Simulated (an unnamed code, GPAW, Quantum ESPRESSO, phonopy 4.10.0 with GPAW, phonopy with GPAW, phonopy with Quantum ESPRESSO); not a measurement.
# BaTe (Pm-3m): converging finite-displacement phonons, part 2 of 2

Aim: how the phonons of BaTe (Pm-3m) from displaced cells move with one setting.

Quantum ESPRESSO 7.5; DFT LDA, plane waves, GBRV ultrasoft pseudopotentials (first level; the others are named where they enter).

So far, highest optical zone-centre mode (no LO-TO term) (cm⁻¹): step 5 (force constants by phonopy, Quantum ESPRESSO LDA (own cell)) 72.8; step 7 (force constants by phonopy, k mesh 8×8×8, LDA, phonopy 4.10.0 with GPAW) 74.8.

## (10) Force constants by phonopy, k mesh 2×2×2

Level of this step: DFT LDA, scalar-relativistic, plane waves, GPAW PAW setups (phonopy 4.10.0 with GPAW).

File phonons.py:

```python
import numpy as np
import phonopy

ph = phonopy.load('phonopy_disp.yaml', produce_fc=False, is_nac=False)
f = np.load('forces.npy')
ph.forces = f - f.mean(axis=1, keepdims=True)
ph.produce_force_constants()
ph.symmetrize_force_constants()
ph.run_qpoints([[0, 0, 0]])
print('THz', np.round(ph.qpoints.frequencies[0], 3))
ph.set_irreps([0, 0, 0], degeneracy_tolerance=0.05)
ph.show_irreps()
```

Command:

```console
> python phonons.py
```

Output:

```text
THz [-5.144 -5.144 -5.144 -0.     0.     0.   ]

-------------------------------
  Irreducible representations
-------------------------------
q-point: [0. 0. 0.]
Point group: m-3m
Point group at q-point: m-3m

Original rotation matrices:

     1         2         3         4         5         6
 --------  --------  --------  --------  --------  --------
  1  0  0  -1  0  0   0 -1  0   0  1  0  -1  0  0   1  0  0
  0  1  0   0 -1  0   1  0  0  -1  0  0   0 -1  0   0  1  0
  0  0  1   0  0 -1   0  0  1   0  0 -1   0  0  1   0  0 -1

     7         8         9        10        11        12
 --------  --------  --------  --------  --------  --------
[...]
13        14        15        16        17        18
 --------  --------  --------  --------  --------  --------
[...]
37        38        39        40        41        42
[...]
43        44        45        46        47        48
[...]
Transformation matrix:

 1.000  0.000  0.000
 0.000  1.000  0.000
 0.000  0.000  1.000

[...]
C4        S4       C4^2       sgh       C2        sgd
[...]
C4^2       sgh       C2        sgd       C3        S6
[...]
C2        sgd       C3        S6        C4        S4
[...]
C3        S6        C2        sgd       C3        S6
[...]
C4        S4        C3        S6        C4        S4
[...]
C3        S6        C2        sgd       C3        S6
 --------  --------  --------  --------  --------  --------
[...]
C2        sgd       C3        S6        C4        S4
 --------  --------  --------  --------  --------  --------
[...]
0  0 -1   0  0  1   0  0 -1   0  0  1   0  0 -1   0  0  1
  0 -1  0   0  1  0  -1  0  0   1  0  0   0  1  0   0 -1  0

Character table:

  1 (  -5.144): T1u
    ( 3,   0.0) ( 3, 180.0) ( 1,   0.0) ( 1, 180.0) ( 1, 180.0) ( 1,   0.0)
    ( 1,   0.0) ( 1, 180.0) ( 1, 180.0) ( 1,   0.0) ( 1, 180.0) ( 1,   0.0)
    ( 1, 180.0) ( 1,   0.0) ( 1, 180.0) ( 1,   0.0) ( 0,   0.0) ( 0,   0.0)
[...]
4 (  -0.000): T1u
[...]
( 0,   0.0) ( 0,   0.0) ( 1, 180.0) ( 1,   0.0) ( 0,   0.0) ( 0,   0.0)
    ( 1, 180.0) ( 1,   0.0) ( 0,   0.0) ( 0,   0.0) ( 1,   0.0) ( 1, 180.0)
```

The highest optical mode goes from 73 cm⁻¹ in the first run to 172i cm⁻¹ in the same cell. An imaginary mode of 172i cm⁻¹ appears.

## (11) The two compared: Quantum ESPRESSO LDA GBRV ultrasoft 40 (own cell) and GPAW LDA 500, k 2x2x2

Worked out from the results:

- root-mean-square difference: 244.4 cm⁻¹
- largest difference: 244.4 cm⁻¹

Optical modes, paired by symmetry label. Frequencies side by side, by row:

| q (reciprocal lattice) | mode | Quantum ESPRESSO LDA GBRV ultrasoft 40 (own cell) (cm⁻¹) | GPAW LDA 500, k 2x2x2 (cm⁻¹) |
| --- | --- | --- | --- |
| 0 0 0 | 4 | 72.84 | -171.6 |
| 0 0 0 | 5 | 72.84 | -171.6 |
| 0 0 0 | 6 | 72.84 | -171.6 |

The largest difference on the solved modes is 244.4 cm⁻¹, 336 % of the first level's highest frequency, on a mode that goes from 73 to 172i cm⁻¹.

## (12) Forces on displaced atoms, k mesh 3×3×3

File forces.py:

```python
import os
import numpy as np
from ase.io import read, write
from gpaw import GPAW, PW, FermiDirac
from glob import glob
from ase.parallel import parprint, world

def calculator(label):
    return GPAW(mode=PW(500), xc='LDA', kpts={'size': (3, 3, 3), 'gamma': True}, occupations=FermiDirac(0.01),
                convergence={'forces': 1e-4, 'density': 1e-7}, maxiter=200, txt=label + '.txt')

forces = []
for name in sorted(glob('POSCAR-*')):
    atoms = read(name, format='vasp')
    atoms.calc = calculator(name.replace('POSCAR', 'disp'))
    forces.append(atoms.get_forces())
    parprint(name, 'energy', round(atoms.get_potential_energy(), 6), 'eV  largest force', round(float(abs(forces[-1]).max()), 5), 'eV/A', flush=True)
if world.rank == 0:
    np.save('forces.npy', np.array(forces))
```

File POSCAR:

```
Ba Te
 1.0000000000000000
     4.1243910000000001    0.0000000000000000    0.0000000000000000
     0.0000000000000000    4.1243910000000001    0.0000000000000000
     0.0000000000000000    0.0000000000000000    4.1243910000000001
 Ba  Te 
   1   1
Direct
  0.0000000000000000  0.0000000000000000  0.0000000000000000
  0.5000000000000000  0.5000000000000000  0.5000000000000000
```

File displace.py:

```python
import phonopy
from phonopy.interface.calculator import read_crystal_structure, write_supercells_with_displacements

cell, info = read_crystal_structure('POSCAR', interface_mode='vasp')
ph = phonopy.Phonopy(cell, supercell_matrix=[1, 1, 1], primitive_matrix='P')
ph.generate_displacements(distance=0.02)
write_supercells_with_displacements('vasp', ph.supercell, ph.supercells_with_displacements)
ph.save('phonopy_disp.yaml')
print(len(ph.supercells_with_displacements), 'displaced supercells of', len(ph.supercell), 'atoms')
```

Command:

```console
> python displace.py
> mpirun -n 2 gpaw python forces.py
```

Output:

```text
POSCAR-001 energy -9.28715 eV  largest force 0.00658 eV/A
POSCAR-002 energy -9.28715 eV  largest force 0.00658 eV/A
```

The largest force component is 0.0066 eV/Å.

## (13) From forces to phonons, k mesh 3×3×3

phonons.py is that of step 10.

Command:

```console
> python phonons.py
```

Output:

```text
THz [0.    0.    0.    1.102 1.102 1.102]

-------------------------------
  Irreducible representations
-------------------------------
q-point: [0. 0. 0.]
Point group: m-3m
Point group at q-point: m-3m

Original rotation matrices:

     1         2         3         4         5         6
 --------  --------  --------  --------  --------  --------
  1  0  0  -1  0  0   0 -1  0   0  1  0  -1  0  0   1  0  0
  0  1  0   0 -1  0   1  0  0  -1  0  0   0 -1  0   0  1  0
  0  0  1   0  0 -1   0  0  1   0  0 -1   0  0  1   0  0 -1

     7         8         9        10        11        12
 --------  --------  --------  --------  --------  --------
[...]
13        14        15        16        17        18
 --------  --------  --------  --------  --------  --------
[...]
37        38        39        40        41        42
[...]
43        44        45        46        47        48
[...]
Transformation matrix:

 1.000  0.000  0.000
 0.000  1.000  0.000
 0.000  0.000  1.000

Rotation matrices after transformation matrix:

[...]
C4        S4       C4^2       sgh       C2        sgd
[...]
C4^2       sgh       C2        sgd       C3        S6
[...]
C2        sgd       C3        S6        C4        S4
[...]
C3        S6        C2        sgd       C3        S6
[...]
C4        S4        C3        S6        C4        S4
[...]
C3        S6        C2        sgd       C3        S6
 --------  --------  --------  --------  --------  --------
[...]
C2        sgd       C3        S6        C4        S4
 --------  --------  --------  --------  --------  --------
[...]
0  0 -1   0  0  1   0  0 -1   0  0  1   0  0 -1   0  0  1
  0 -1  0   0  1  0  -1  0  0   1  0  0   0  1  0   0 -1  0

Character table:

  1 (   0.000): T1u
    ( 3,   0.0) ( 3, 180.0) ( 1,   0.0) ( 1, 180.0) ( 1, 180.0) ( 1,   0.0)
    ( 1,   0.0) ( 1, 180.0) ( 1, 180.0) ( 1,   0.0) ( 1, 180.0) ( 1,   0.0)
    ( 1, 180.0) ( 1,   0.0) ( 1, 180.0) ( 1,   0.0) ( 0,   0.0) ( 0,   0.0)
[...]
4 (   1.102): T1u
[...]
( 0,   0.0) ( 0,   0.0) ( 1, 180.0) ( 1,   0.0) ( 0,   0.0) ( 0,   0.0)
    ( 1, 180.0) ( 1,   0.0) ( 0,   0.0) ( 0,   0.0) ( 1,   0.0) ( 1, 180.0)
```

The highest optical mode goes from 73 cm⁻¹ in the first run to 37 cm⁻¹ in the same cell.

## (14) The two compared: Quantum ESPRESSO LDA GBRV ultrasoft 40 (own cell) and GPAW LDA 500, k 3x3x3

Worked out from the results:

| Quantity | Value |
| --- | --- |
| root-mean-square difference | 36.07 cm⁻¹ |
| largest difference | 36.07 cm⁻¹ |

Optical modes, paired by symmetry label. Frequencies side by side, by row:

| q (reciprocal lattice) | mode | Quantum ESPRESSO LDA GBRV ultrasoft 40 (own cell) (cm⁻¹) | GPAW LDA 500, k 3x3x3 (cm⁻¹) |
| --- | --- | --- | --- |
| 0 0 0 | 4 | 72.84 | 36.77 |
| 0 0 0 | 5 | 72.84 | 36.77 |
| 0 0 0 | 6 | 72.84 | 36.77 |

The largest difference on the solved modes is 36.1 cm⁻¹, 50 % of the first level's highest frequency, on a mode that goes from 73 to 37 cm⁻¹.

## (15) Displaced cells, k mesh 4×4×4

Edit forces.py of step 12 so:

```diff
@@ -8,3 +8,3 @@
 def calculator(label):
-    return GPAW(mode=PW(500), xc='LDA', kpts={'size': (3, 3, 3), 'gamma': True}, occupations=FermiDirac(0.01),
+    return GPAW(mode=PW(500), xc='LDA', kpts={'size': (4, 4, 4), 'gamma': True}, occupations=FermiDirac(0.01),
                 convergence={'forces': 1e-4, 'density': 1e-7}, maxiter=200, txt=label + '.txt')
```

POSCAR is that of step 12.

displace.py is that of step 12.

Command:

```console
> python displace.py
> mpirun -n 2 gpaw python forces.py
```

Output:

```text
POSCAR-001 energy -9.388824 eV  largest force 0.01788 eV/A
POSCAR-002 energy -9.388824 eV  largest force 0.01788 eV/A
```

The largest force component is 0.018 eV/Å.

## (16) Force constants by phonopy, k mesh 4×4×4

phonons.py is that of step 13.

Command:

```console
> python phonons.py
```

Output:

```text
THz [-0.     0.     0.     1.817  1.817  1.817]

-------------------------------
  Irreducible representations
-------------------------------
q-point: [0. 0. 0.]
Point group: m-3m
Point group at q-point: m-3m

Original rotation matrices:

     1         2         3         4         5         6
 --------  --------  --------  --------  --------  --------
  1  0  0  -1  0  0   0 -1  0   0  1  0  -1  0  0   1  0  0
  0  1  0   0 -1  0   1  0  0  -1  0  0   0 -1  0   0  1  0
  0  0  1   0  0 -1   0  0  1   0  0 -1   0  0  1   0  0 -1

     7         8         9        10        11        12
 --------  --------  --------  --------  --------  --------
[...]
13        14        15        16        17        18
 --------  --------  --------  --------  --------  --------
[...]
37        38        39        40        41        42
[...]
43        44        45        46        47        48
[...]
Transformation matrix:

 1.000  0.000  0.000
 0.000  1.000  0.000
 0.000  0.000  1.000

[...]
C4        S4       C4^2       sgh       C2        sgd
[...]
C4^2       sgh       C2        sgd       C3        S6
[...]
C2        sgd       C3        S6        C4        S4
[...]
C3        S6        C2        sgd       C3        S6
[...]
C4        S4        C3        S6        C4        S4
[...]
C3        S6        C2        sgd       C3        S6
 --------  --------  --------  --------  --------  --------
[...]
C2        sgd       C3        S6        C4        S4
 --------  --------  --------  --------  --------  --------
[...]
0  0 -1   0  0  1   0  0 -1   0  0  1   0  0 -1   0  0  1
  0 -1  0   0  1  0  -1  0  0   1  0  0   0  1  0   0 -1  0

Character table:

  1 (  -0.000): T1u
    ( 3,   0.0) ( 3, 180.0) ( 1,   0.0) ( 1, 180.0) ( 1, 180.0) ( 1,   0.0)
    ( 1,   0.0) ( 1, 180.0) ( 1, 180.0) ( 1,   0.0) ( 1, 180.0) ( 1,   0.0)
    ( 1, 180.0) ( 1,   0.0) ( 1, 180.0) ( 1,   0.0) ( 0,   0.0) ( 0,   0.0)
[...]
4 (   1.817): T1u
[...]
( 0,   0.0) ( 0,   0.0) ( 1, 180.0) ( 1,   0.0) ( 0,   0.0) ( 0,   0.0)
    ( 1, 180.0) ( 1,   0.0) ( 0,   0.0) ( 0,   0.0) ( 1,   0.0) ( 1, 180.0)
```

The highest optical mode goes from 73 cm⁻¹ in the first run to 61 cm⁻¹ in the same cell.

## (17) Side by side: Quantum ESPRESSO LDA GBRV ultrasoft 40 (own cell) and GPAW LDA 500, k 4x4x4

Numbers from this step:

```yaml
root_mean_square_difference: 12.22 cm⁻¹
largest_difference: 12.22 cm⁻¹
```

Optical modes, paired by symmetry label. Frequencies side by side, by row:

| q (reciprocal lattice) | mode | Quantum ESPRESSO LDA GBRV ultrasoft 40 (own cell) (cm⁻¹) | GPAW LDA 500, k 4x4x4 (cm⁻¹) |
| --- | --- | --- | --- |
| 0 0 0 | 4 | 72.84 | 60.62 |
| 0 0 0 | 5 | 72.84 | 60.62 |
| 0 0 0 | 6 | 72.84 | 60.62 |

The largest difference on the solved modes is 12.2 cm⁻¹, 17 % of the first level's highest frequency, on a mode that goes from 73 to 61 cm⁻¹.

## (18) Displaced cells, k mesh 6×6×6

Edit forces.py of step 15 so:

```diff
@@ -8,3 +8,3 @@
 def calculator(label):
-    return GPAW(mode=PW(500), xc='LDA', kpts={'size': (4, 4, 4), 'gamma': True}, occupations=FermiDirac(0.01),
+    return GPAW(mode=PW(500), xc='LDA', kpts={'size': (6, 6, 6), 'gamma': True}, occupations=FermiDirac(0.01),
                 convergence={'forces': 1e-4, 'density': 1e-7}, maxiter=200, txt=label + '.txt')
```

POSCAR is that of step 15.

displace.py is that of step 15.

Command:

```console
> python displace.py
> mpirun -n 2 gpaw python forces.py
```

Output:

```text
POSCAR-001 energy -9.432837 eV  largest force 0.02556 eV/A
POSCAR-002 energy -9.432837 eV  largest force 0.02556 eV/A
```

The largest force component is 0.026 eV/Å.

## (19) Force constants by phonopy, k mesh 6×6×6

phonons.py is that of step 16.

Command:

```console
> python phonons.py
```

Output:

```text
THz [0.    0.    0.    2.173 2.173 2.173]

-------------------------------
  Irreducible representations
-------------------------------
q-point: [0. 0. 0.]
Point group: m-3m
Point group at q-point: m-3m

Original rotation matrices:

     1         2         3         4         5         6
 --------  --------  --------  --------  --------  --------
  1  0  0  -1  0  0   0 -1  0   0  1  0  -1  0  0   1  0  0
  0  1  0   0 -1  0   1  0  0  -1  0  0   0 -1  0   0  1  0
  0  0  1   0  0 -1   0  0  1   0  0 -1   0  0  1   0  0 -1

     7         8         9        10        11        12
 --------  --------  --------  --------  --------  --------
[...]
13        14        15        16        17        18
 --------  --------  --------  --------  --------  --------
[...]
37        38        39        40        41        42
[...]
43        44        45        46        47        48
[...]
Transformation matrix:

 1.000  0.000  0.000
 0.000  1.000  0.000
 0.000  0.000  1.000

Rotation matrices after transformation matrix:

[...]
C4        S4       C4^2       sgh       C2        sgd
[...]
C4^2       sgh       C2        sgd       C3        S6
[...]
C2        sgd       C3        S6        C4        S4
[...]
C3        S6        C2        sgd       C3        S6
[...]
C4        S4        C3        S6        C4        S4
[...]
C3        S6        C2        sgd       C3        S6
 --------  --------  --------  --------  --------  --------
[...]
C2        sgd       C3        S6        C4        S4
 --------  --------  --------  --------  --------  --------
[...]
0  0 -1   0  0  1   0  0 -1   0  0  1   0  0 -1   0  0  1
  0 -1  0   0  1  0  -1  0  0   1  0  0   0  1  0   0 -1  0

Character table:

  1 (  -0.000): T1u
    ( 3,   0.0) ( 3, 180.0) ( 1,   0.0) ( 1, 180.0) ( 1, 180.0) ( 1,   0.0)
    ( 1,   0.0) ( 1, 180.0) ( 1, 180.0) ( 1,   0.0) ( 1, 180.0) ( 1,   0.0)
    ( 1, 180.0) ( 1,   0.0) ( 1, 180.0) ( 1,   0.0) ( 0,   0.0) ( 0,   0.0)
[...]
4 (   2.173): T1u
[...]
( 0,   0.0) ( 0,   0.0) ( 1, 180.0) ( 1,   0.0) ( 0,   0.0) ( 0,   0.0)
    ( 1, 180.0) ( 1,   0.0) ( 0,   0.0) ( 0,   0.0) ( 1,   0.0) ( 1, 180.0)
```

The highest optical mode goes from 72.8 cm⁻¹ in the first run to 72.5 cm⁻¹ in the same cell.

## (20) The two compared: Quantum ESPRESSO LDA GBRV ultrasoft 40 (own cell) and GPAW LDA 500, k 6x6x6

Modes are paired by rank here, not by symmetry.

Numbers from this step:

```
root-mean-square difference : 0.35 cm⁻¹
largest difference          : 0.35 cm⁻¹
```

Mode numbers are those of the first run; the acoustic modes at Γ are left out. Frequencies side by side, by row:

| q (reciprocal lattice) | mode | Quantum ESPRESSO LDA GBRV ultrasoft 40 (own cell) (cm⁻¹) | GPAW LDA 500, k 6x6x6 (cm⁻¹) |
| --- | --- | --- | --- |
| 0 0 0 | 4 | 72.84 | 72.49 |
| 0 0 0 | 5 | 72.84 | 72.49 |
| 0 0 0 | 6 | 72.84 | 72.49 |

The largest difference on the solved modes is 0.35 cm⁻¹, 0.48 % of the first level's highest frequency.

## (21) All levels side by side

Results are set side by side.

Optical modes at the zone centre, no LO-TO term. Levels:

| level | volume (Å³/atom) | highest (cm⁻¹) | median (cm⁻¹) | lowest optical (cm⁻¹) | imaginary modes |
| --- | --- | --- | --- | --- | --- |
| Quantum ESPRESSO LDA GBRV ultrasoft 40 (own cell) | 35.08 | 72.8 | 72.8 | 72.8 | 0 |
| GPAW LDA 500, k 8x8x8 | 35.08 | 74.8 | 74.8 | 74.8 | 0 |
| GPAW LDA 500, k 2x2x2 | 35.08 | -171.6 | -171.6 | -171.6 | 3 |
| GPAW LDA 500, k 3x3x3 | 35.08 | 36.8 | 36.8 | 36.8 | 0 |
| GPAW LDA 500, k 4x4x4 | 35.08 | 60.6 | 60.6 | 60.6 | 0 |
| GPAW LDA 500, k 6x6x6 | 35.08 | 72.5 | 72.5 | 72.5 | 0 |

The highest mode spans -171.6 to 74.8 cm⁻¹ over the rows.

## (22) Outcome

- space group after relaxation: Pm-3m
- highest and lowest optical mode, Quantum ESPRESSO LDA GBRV ultrasoft 40 (own cell): 73 and 73 cm⁻¹
- highest and lowest optical mode, GPAW LDA 500, k 8x8x8: 75 and 75 cm⁻¹
- highest and lowest optical mode, GPAW LDA 500, k 2x2x2: -172 and -172 cm⁻¹
- highest and lowest optical mode, GPAW LDA 500, k 3x3x3: 37 and 37 cm⁻¹
- highest and lowest optical mode, GPAW LDA 500, k 4x4x4: 61 and 61 cm⁻¹
- highest and lowest optical mode, GPAW LDA 500, k 6x6x6: 72 and 72 cm⁻¹
- highest optical zone-centre mode (no LO-TO term) (first level): 72.8 cm⁻¹

In words: No other member holds the modes within 1 cm⁻¹ of k 8x8x8; the nearest moves one by 2.3 cm⁻¹, so the series doesn't show convergence. Against the plane-wave reference k 8x8x8 misses by 2.7 % of its highest frequency (root mean square), an offset that the series doesn't resolve (program, basis, potentials); k 6x6x6 comes nearer, at 0.48 %. With Quantum ESPRESSO LDA the optical modes of BaTe at the zone centre lie at 73 cm⁻¹, so it is stable at Γ. Without the LO-TO term the highest polar mode is the transverse one. Only GPAW LDA 500, k 2x2x2 has imaginary modes at the zone centre. All members share one cell. These are harmonic frequencies at zero temperature: anharmonic shifts and linewidths and thermal expansion are left out. Spin-orbit coupling is left out, which can matter for the heavy elements here. The unnamed code's run uses PAW files made for PBE under another functional. The structure comes from a database and need not be the phase that is stable at ambient conditions.

[Host names and launcher messages were left out of these logs when they were recorded.]

[Logs are printed without paths, hosts, clocks, repeated set-up lines and the standing remarks that a program may print on its own settings, such as how far it seeks lower states.]

[Hosts, paths, dates, database ids (printed as entryN), source tags and the programs' standing remarks are cut or masked in the printed files.]
